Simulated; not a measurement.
# Charge state −1 of V_O-C_P in YPO4 (I4_1/amd), part 2 of 2

Wanted: the geometry of V_O-C_P at charge −1 in YPO4 (I4_1/amd), and the states that it brings. We take a cell of 48 host atoms with 1 site emptied and C put on another atom's site.

Plane-wave PAW DFT, PBEsol; relaxation and single points of a defect supercell at fixed charge in a uniform background.

So far: Starting point; Geometry, PBEsol.

**3. Levels and charges at this geometry**

Level of this step: plane-wave PAW DFT, PBEsol; single point of a charged defect supercell on the structure relaxed with PBEsol.

This run also reports how far each state near the gap is spread.

Input file qm1.point/input.yaml:

```yaml
crystal:
  checkpoint: "../qm1.relax.run"
  host: checkpoint
total_charge: -1
basis:
  ecutwfc: 420
  xc_grid: 2
hamiltonian:
  xc: pbesol
kpoints:
  mp_grid: { grid: [1, 1, 1] }
scf:
  occupations: { method: fixed }
  max_iter: 60
output:
  forces: true
  eigenvalues: true
  charged_corrections:
    epsilon: [3.21, 3.21, 3.63]
    static_epsilon: [8.66, 8.66, 9.87]
    defect_position: [0.791602, 0.378926, 0.208398]
  eigenstates: { localisation: true }
  populations: true
  band_densities: [{ bands: [v1, v1] }, { bands: [c1, c1] }]
  write_density: true
  write_potential: true
  volumetric_format: npy
checkpoint:
  read: "../qm1.relax.run"
  write: "../qm1.point.run"
  compress: false
  write_wavefunctions: false
  write_every: 100000
```

Launch:

```
> dft run input.yaml --threads 2 --pin off --max-ram 3768MiB --backend cpu --events-out ev --progress --plain --runs-dir out
```

Numbers of over 12 decimals in the logs are rounded to 6 here.

Log:

```text
[...]
crystal.checkpoint: the structure is that of <dir>, a `relax` run, at its step 7: its result, under pbesol at a charge of -1 e; 47 atoms read, 0 with a starting moment; crystal.structure_sha256 for this input is
[...]
Crystal: 47 atoms, lattice volume = 570.072 Å³
Basis set: ecut = 420 eV, 11153 PW (Γ), exchange–correlation on 128×128×144 points (8 copies of the dense FFT grid, shifted against one another)
Bands: 204, of which v1, the nominal top of the filled ones, is band 157 counted from 1 (156 counted from 0)
Symmetry: 1 space group operations
[...]
k-points: 1
[...]
SCF iter   1: F=—  HF=-53225.330362 eV  |F-HF|=—  |Δ(HF+E_count)|=         —  Δρ=4.14e-6  dr2=7.56e-8  ethr=7.61e-11  ⟨swp⟩=3.0  Hψ=497  notcnv=0
[...]
SCF iter   2: F=-53225.330362 eV  HF=-53225.330362 eV  |F-HF|=3.87e-9  |Δ(HF+E_count)|=   3.37e-9  Δρ=1.64e-6  dr2=1.49e-8  ethr=2.41e-11  ⟨swp⟩=11.0  Hψ=1256  notcnv=0
SCF 1 converged in 2 iterations: F = -53225.330362 eV  dr2 = 1.49e-8
[...]
SCF converged after 2 iterations
Free energy (F): -53225.330362 eV
[...]
Internal energy: -53225.330362 eV  (E = F + TS)
E sigma→0 (E₀):  -53225.330362 eV
Fermi energy:    9.569686 eV
[...]
--- Forces (eV/Å), atoms counted from 1 ---
  atom   1  Y      0.00009488    -0.00003305     0.00135382
  atom   2  Y      0.00044139     0.00298983     0.00197817
  atom   3  Y      0.00079816    -0.00006994    -0.00010573
  [... 3 atoms left out ...]
  atom   7  Y      0.00368737    -0.00005886    -0.00309937
  [... 4 atoms left out ...]
  atom  12  C     -0.00130755    -0.00021778    -0.00539793
  [... 6 atoms left out ...]
  atom  19  O     -0.00031286     0.00059219     0.00110959
  atom  20  O     -0.00023255    -0.00291745     0.00261996
  [... 6 atoms left out ...]
  atom  27  O     -0.00197053    -0.00048423    -0.00379999
  [... 2 atoms left out ...]
  atom  30  O     -0.00029694     0.00265323     0.00219719
  atom  31  O     -0.00014831    -0.00026509     0.00109656
  [... 4 atoms left out ...]
  atom  36  O      0.00129134    -0.00502985    -0.00024640
  [... 6 atoms left out ...]
  atom  43  O      0.00017326     0.00442457    -0.00043179
  [... 4 atoms left out ...]
  max |Σ_I F_I| component: 3.14e-5 eV/Å
[...]
F Makov-Payne    = n/a  (the rows are of the electrons' constant alone; dft place-levels tells what screens the charge)
[...]
--- Band table (eV) ---
[...]
--- Löwdin populations: 47 sites ---
  site symbol       q [e]
     0      Y      9.8467
     1      Y      9.8479
     2      Y      9.8797
  [... 3 atoms left out ...]
     6      Y      9.9029
  [... 4 atoms left out ...]
    11      C      3.7330
  [... 6 atoms left out ...]
    18      O      6.7253
    19      O      6.7344
  [... 6 atoms left out ...]
    26      O      6.4953
  [... 2 atoms left out ...]
    29      O      6.7344
    30      O      6.7253
  [... 4 atoms left out ...]
    35      O      6.5248
  [... 6 atoms left out ...]
    42      O      6.5249
  [... 4 atoms left out ...]
  spilling = 0.010648 (of n_electrons = 314.000000)
--- Band densities, each state counted as filled ---
  window                                       electrons  max residual (eV)  cut levels
  bands: [v1, v1]                               2.000000             3.3e-9           0
  bands: [c1, c1]                               2.000000             2.2e-4           0
```

Run time: 5 s. Hardware: 2 threads of Arm Neoverse V2, shared host; peak memory 0.7 GiB; 9.5 s of CPU time.

From eigenstates.tsv, first k-point; energies on the run's zero. The participation number counts the atoms that a state is spread over, of 47; bands count from 0.

| spin | band | energy (eV) | occupation | participation | largest share on | share |
| --- | --- | --- | --- | --- | --- | --- |
| both | 151 | 6.132 | 2.00 | 4.6 | O27 | 0.39 |
| both | 152 | 6.360 | 2.00 | 8.3 | O21 | 0.18 |
| both | 153 | 6.508 | 2.00 | 4.7 | O27 | 0.32 |
| both | 154 | 6.768 | 2.00 | 3.2 | O36 | 0.40 |
| both | 155 | 7.065 | 2.00 | 4.1 | O36 | 0.29 |
| both | 156 | 9.570 | 2.00 | 5.2 | C12 | 0.39 |
| both | 157 | 12.130 | 0.00 | 20.7 | Y3 | 0.15 |
| both | 158 | 12.206 | 0.00 | 6.7 | Y3 | 0.34 |
| both | 159 | 12.268 | 0.00 | 9.2 | Y6 | 0.22 |
| both | 160 | 12.484 | 0.00 | 9.2 | Y1 | 0.29 |
| both | 161 | 12.548 | 0.00 | 15.5 | Y5 | 0.18 |

Under PBEsol at the zone centre alone, the highest filled state is spread over 5 of 47 atoms, and the lowest empty one, 2.56 eV above it, is spread over 21 of 47 atoms.

Valence electrons by atom (Löwdin), nearest atoms first, with the excess over far atoms of the same element, which can also hold differences between inequivalent host sites (the log counts sites from 0):

| atom | distance from the centre (Å) | electrons | excess |
| --- | --- | --- | --- |
| C12 | 0.75 | 3.733 | - |
| O27 | 1.80 | 6.495 | -0.239 |
| O43 | 1.86 | 6.525 | -0.209 |
| O36 | 1.86 | 6.525 | -0.209 |
| Y7 | 2.45 | 9.903 | 0.068 |
| Y3 | 3.06 | 9.880 | 0.045 |
| O30 | 3.09 | 6.734 | 0.000 |
| O20 | 3.09 | 6.734 | 0.000 |

Smooth density of the highest filled band in the bc plane at fractional x = 0.792, through the centre, with atoms of Y and P and O within 0.45 Å of it.

Values in Å⁻³, 13 rows by 16 columns, each cell a mean:
```
0.00 0.00 0.00 0.00 0.00 0.00 0.00 0.00 0.02 0.03 0.01 0.00 0.00 0.00 0.00 0.00
0.00 0.00 0.00 0.00 0.00 0.00 0.00 0.00 0.00 0.00 0.00 0.00 0.00 0.00 0.00 0.00
0.00 0.00 0.00 0.00 0.00 0.00 0.00 0.00 0.00 0.00 0.00 0.00 0.00 0.00 0.00 0.00
0.00 0.00 0.00 0.00 0.00 0.00 0.00 0.00 0.00 0.00 0.00 0.00 0.00 0.00 0.00 0.00
0.00 0.00 0.00 0.00 0.00 0.00 0.00 0.00 0.00 0.00 0.00 0.00 0.00 0.00 0.00 0.00
0.00 0.00 0.00 0.00 0.00 0.00 0.00 0.00 0.00 0.00 0.00 0.00 0.00 0.00 0.00 0.00
0.01 0.00 0.00 0.00 0.00 0.00 0.00 0.00 0.00 0.00 0.00 0.00 0.00 0.00 0.00 0.00
0.00 0.00 0.00 0.01 0.01 0.01 0.00 0.00 0.01 0.01 0.00 0.00 0.00 0.00 0.00 0.00
0.00 0.00 0.00 0.02 0.05 0.05 0.03 0.01 0.00 0.00 0.00 0.00 0.00 0.00 0.00 0.00
0.00 0.01 0.01 0.01 0.08 0.21 0.15 0.04 0.01 0.00 0.00 0.00 0.00 0.00 0.00 0.00
0.00 0.00 0.01 0.04 0.03 0.25 0.45 0.15 0.02 0.00 0.00 0.00 0.00 0.00 0.00 0.00
0.00 0.00 0.00 0.01 0.01 0.02 0.10 0.06 0.01 0.00 0.00 0.00 0.00 0.00 0.00 0.00
0.00 0.00 0.00 0.00 0.00 0.00 0.00 0.01 0.09 0.05 0.00 0.00 0.00 0.00 0.00 0.00
```
Columns run along b (9.1 Å), rows up along c (9.7 Å). Atoms in or near the plane, at fractional coordinates: Y at (0.74, 0.76), P at (0.75, 0.25), O at (0.00, 0.50), O at (0.58, 0.42), O at (0.12, 0.88), O at (0.92, 0.26).

Smooth density of the lowest empty band in the bc plane at fractional x = 0.792, through the centre, with atoms of Y and P and O within 0.45 Å of it.

Values in Å⁻³, 13 rows by 16 columns, each cell a mean:
```
0.00 0.01 0.00 0.00 0.00 0.00 0.00 0.00 0.00 0.00 0.00 0.01 0.00 0.00 0.00 0.00
0.00 0.00 0.01 0.00 0.00 0.00 0.00 0.00 0.00 0.00 0.00 0.01 0.01 0.00 0.00 0.00
0.00 0.00 0.00 0.00 0.00 0.00 0.01 0.00 0.00 0.00 0.01 0.01 0.01 0.01 0.00 0.00
0.00 0.00 0.00 0.00 0.00 0.00 0.00 0.00 0.00 0.00 0.01 0.01 0.00 0.00 0.00 0.00
0.00 0.00 0.00 0.00 0.00 0.01 0.01 0.01 0.00 0.00 0.01 0.02 0.01 0.00 0.00 0.00
0.00 0.00 0.00 0.00 0.01 0.02 0.02 0.00 0.00 0.00 0.00 0.01 0.01 0.00 0.00 0.00
0.00 0.00 0.00 0.00 0.01 0.01 0.02 0.01 0.00 0.00 0.00 0.00 0.00 0.00 0.00 0.00
0.00 0.00 0.00 0.00 0.01 0.01 0.01 0.01 0.00 0.03 0.00 0.00 0.00 0.00 0.00 0.00
0.00 0.00 0.00 0.00 0.00 0.00 0.00 0.00 0.00 0.01 0.00 0.01 0.00 0.00 0.00 0.00
0.01 0.01 0.00 0.00 0.01 0.03 0.02 0.00 0.00 0.00 0.00 0.00 0.01 0.00 0.01 0.00
0.00 0.01 0.00 0.00 0.01 0.06 0.11 0.03 0.00 0.00 0.00 0.00 0.00 0.00 0.00 0.00
0.00 0.00 0.00 0.00 0.00 0.00 0.03 0.02 0.00 0.00 0.00 0.00 0.00 0.00 0.00 0.00
0.00 0.00 0.00 0.00 0.00 0.00 0.00 0.00 0.00 0.00 0.00 0.00 0.00 0.00 0.00 0.00
```
Columns run along b (9.1 Å), rows up along c (9.7 Å). Atoms in or near the plane, at fractional coordinates: Y at (0.74, 0.76), P at (0.75, 0.25), O at (0.00, 0.50), O at (0.58, 0.42), O at (0.12, 0.88), O at (0.92, 0.26).

Electrostatic potential energy in the bc plane at fractional x = 0.792, through the centre, with atoms of Y and P and O within 0.45 Å of it. With pseudopotentials it is smooth inside the atoms' cores, unlike the true potential.

Values in eV, 13 rows by 16 columns, each cell a mean:
```
  5 -13   0  12  13  14  14  13   5   2  11  12  13  13  13  12
  7 -26 -33   0  11  12  13  13  11   5  -3  -1   7  12  13  12
 10   5  -5   2   6   5   8  10  10   1 -27 -35 -20   4  11  12
 12  11  10   8   0 -17 -15   2   9   7 -12 -35 -37 -15   7  12
 12  12  12  11   5 -15 -33 -18   4  10   8  -2 -13  -6   6  10
 -8  10  13  13  11   6  -5  -7   3  10  12  11   9   9   8 -11
-27  -5  12  13  13  12  10   7  -2   5  12  13  13  13  12  -4
  5   6  11  13  14  13  13  12 -15 -30  -2  12  13  13  12  10
  6   3   6  11  13  14  14  13  10  -8 -12  -6   5   9   9  10
  8   5   5   8  11  12  13  14  13   9 -10 -36 -30 -12 -25  -5
  9  10   9   4   7   2  -1  11  14  13   7 -15 -31 -15  -7  -7
 10  10  11  10   8   8   1   6  12  14  13  10   5   4   8  10
 11  10  11  12  14  14  13   9  -4   8  14  13  13  12  12  12
```
Columns run along b (9.1 Å; values clipped at the 3rd and 97th percentile), rows up along c (9.7 Å). Atoms in or near the plane, at fractional coordinates: Y at (0.74, 0.76), P at (0.75, 0.25), O at (0.00, 0.50), O at (0.58, 0.42), O at (0.12, 0.88), O at (0.92, 0.26).

From the caveats of place-levels on the PBEsol run of this state at the zone centre alone, each cut to its opening words:

- charge −1: how wide its charge is, is not read beside other atoms or cores, and a band state would take no correction
- charge −1: its only k-point is the zone centre, where a defect's energies can be off by tenths of an eV or more
- charge −1: its alignment with the host at atomic sites is doubtful: the mean over the far sites moves by +0.0909 eV from their farther parts to their nearer, more than [...]
- charge −1: the far atoms show a dipole or second moment of the defect's charge, for which the correction takes or leaves out 0.15 eV: further moments aren't read, and the [...]

**4. Results**

| Item | Value |
| --- | --- |
| charge | −1 |
| total moment | none, the run has no spin polarisation |
| energy gained in the first finished relaxation of this state as set up | 2.51 eV, from the randomly displaced start |
| largest displacement from the ideal sites | 0.16 Å |
| atoms nearest to the centre | C 0.75, O 1.80, O 1.86, O 1.86, Y 2.45, Y 3.06, O 3.09, O 3.09 Å |
| correction by place-levels, image charge and alignment (PBEsol) | 0.60 eV |
| highest filled state at the first k-point | spread over 5 of 47 atoms |
| lowest empty state at the first k-point | 2.56 eV above it, spread over 21 of 47 atoms |

At charge −1 the cell relaxes by 2.51 eV from its start (a figure that depends in part on that start) in its first finished relaxation; after the last one (PBEsol) atoms stand up to 0.16 Å from the ideal sites; at the first k-point the highest filled state is spread over 5 of 47 atoms and the lowest empty one lies 2.56 eV above it. place-levels (PBEsol) holds charge −1 at 0 μB (lowest) and 2 μB (1.28 eV over the lowest), and puts (0/−1) at 4.26 eV above the valence top, with a gap of 6.08 eV. The energy fell by 2.512 eV from the randomly displaced start; against the sites as typed, Y7 ends farthest off, by 0.16 Å, once the mean shift is taken out. Keep in mind: sampling at the zone centre alone can move energies of charged and open-shell states by tenths of an eV or more in cells of this size; PBEsol makes the gap too small and tends to spread out bound carriers.

[Logs are printed without paths, hosts, clocks, repeated set-up lines and the standing remarks that a program may print on its own settings, such as how far it seeks lower states.]

[Hosts, paths, dates, database ids (printed as entryN), source tags and the programs' standing remarks are cut or masked in the printed files.]

[A defect's name tells the site on which it was built; relaxed atoms can leave that site.]

[For some hosts the program warned that the k-mesh of the response run may be too coarse for force constants and the static dielectric constant; such warnings are not shown here.]
